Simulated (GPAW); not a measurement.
LiH (Fm-3m), treated twice.

The database entry behind the starting cell differs from later determinations by our own check (the deuteride, about 0.2 % short), so it need not match the best structure at ambient conditions.

```xyz
2
Lattice="0.0000 2.0368 2.0368 2.0368 0.0000 2.0368 2.0368 2.0368 0.0000" Properties=species:S:1:pos:R:3 pbc="T T T"
Li    0.0000    0.0000    0.0000
H     2.0368    2.0368    2.0368
```

The cell and positions come from the Crystallography Open Database and are kept as given unless a step says otherwise.

The first (GPAW, one-shot HSE06 on PBE, PAW, 8×8×8 mesh, static) moved the gap on the mesh from 3.00 eV to 4.02 eV.

Question: What gap does the second give (GPAW, G0W0 on PBE, PAW, 8×8×8 mesh, 116 bands, screening to 210 eV, Godby-Needs plasmon pole)?

5.02 eV, that is +1.00 eV from the first. The hybrid holds a fixed share of exchange, while G0W0 computes the screening of this system.

These stock PAW sets were not made for GW.

In the G0W0 run levels were corrected at 2 k points alone, so a gap called «on the mesh» is the least over those, and an edge elsewhere would be missed.

Measured cost of this study's runs, whether or not they are used above (GPAW, LiH, 2 atoms, cutoff 600 eV), all on 4 MPI ranks of Arm Neoverse V2, shared host:

| run | level | k-mesh | bands | screening cutoff | frequencies | wall time |
| --- | --- | --- | --- | --- | --- | --- |
| SCF | PBE | 10×10×10 | – | – | – | 3.5 s |
| states at fixed density | PBE | 8×8×8 | 261 | – | – | 5.3 s |
| G0W0 | PBE | 8×8×8 | 116 | 210 eV | plasmon pole | 2.1 min |
| hybrid levels | HSE06 on PBE | 8×8×8 | – | – | – | 3.1 s |

Each time is that of one step. Some steps read the files of earlier runs, which need not all be listed here.

[Paths, hosts, dates, memory and timing lines, banners, echoed tables and standing remarks are left out of the program output.]

[Logs are printed without paths, hosts, clocks, repeated set-up lines and the standing remarks that a program may print on its own settings, such as how far it seeks lower states.]

[Runs of the session that timed out or met a known fault of the program may be left out.]

[Hosts, paths, dates, database ids (printed as entryN), source tags and the programs' standing remarks are cut or masked in the printed files.]
